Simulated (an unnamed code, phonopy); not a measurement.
# KBr: free energy at 300 K against volume, fitted and tested on a withheld row

System: KBr, 1 K and 1 Br in the cell, space group Fm-3m. From the study “KBr (Fm-3m): a volume series of phonon spectra”.

Method: DFT LDA, scalar-relativistic, plane waves, PAW (unnamed code). Settings shared by all rows: cutoff 420 eV.

The table, with one value held back:

| volume (Å³/atom) | free energy at 300 K (meV/atom) |
| --- | --- |
| 31.363 | 6.54 |
| 31.848 | 3.29 |
| 32.333 | 1.03 |
| 32.818 | ? |
| 33.303 | -0.86 |
| 33.95 | -0.42 |

What free energy at 300 K should the row at volume = 32.818 Å³/atom hold? Fit a suitable law to the other rows.

**Law.** Energy against volume follows the Birch–Murnaghan form, which is a polynomial in the Eulerian strain: second order (which fixes B′ at 4), a parabola in t = (V/32.818)^(−2/3) − 1. In symbols, E = c0 + c1 t + c2 t², with free energy at 300 K in meV/atom.

**Fit.** Least squares on 5 rows gives c0 = -0.33676, c1 = 96.1848 and c2 = 4155.68.

| volume (Å³/atom) | t | computed | fit | computed − fit |
| --- | --- | --- | --- | --- |
| 31.363 | 0.030694 | 6.54 | 6.531 | 0.009 |
| 31.848 | 0.020203 | 3.29 | 3.303 | -0.013 |
| 32.333 | 0.0099753 | 1.03 | 1.036 | -0.006 |
| 33.303 | -0.0097326 | -0.86 | -0.879 | 0.019 |
| 33.95 | -0.022354 | -0.42 | -0.410 | -0.010 |

The slope vanishes at t = -0.01157, so the minimum lies at V = 32.818 × (1 + t)^(−3/2) = 33.4 Å³/atom. There B = V d²E/dV² = (4/9)(1 + t)² (d²E/dt²) / V = 17.3 GPa.

**Prediction.** At volume = 32.818 Å³/atom, t = 0, so the law predicts -0.337 meV/atom. The computed value is -0.33 meV/atom, within one unit of its last digit of the prediction. The row lies between fitted rows, so this is an interpolation. The miss is of the size of the rounding of the printed values.

Measured cost of this study's runs, whether or not they are used above (unnamed code, LDA, KBr, 2 atoms, cutoff 420 eV), all on 4 threads of Intel Xeon Platinum 8375C at 2.90GHz (Ice Lake), shared host:

| run | k-mesh | q-mesh | runs | wall time |
| --- | --- | --- | --- | --- |
| SCF | 6×6×6 | – | 1 | 0.39 s |
| cell relaxation | 6×6×6 | – | 2 | 1 to 1.9 s each |
| cell relaxation | 8×8×8 | – | 1 | 1.7 s |
| DFPT phonons | 8×8×8 | 4×4×4 | 6 | 55 to 96 s each |
| SCF | 8×8×8 | – | 5 | 0.43 to 0.53 s each |

[Hosts, paths, dates, database ids (printed as entryN), source tags and the programs' standing remarks are cut or masked in the printed files.]

[A step with changed settings may run another functional than the one named; its input shows which.]
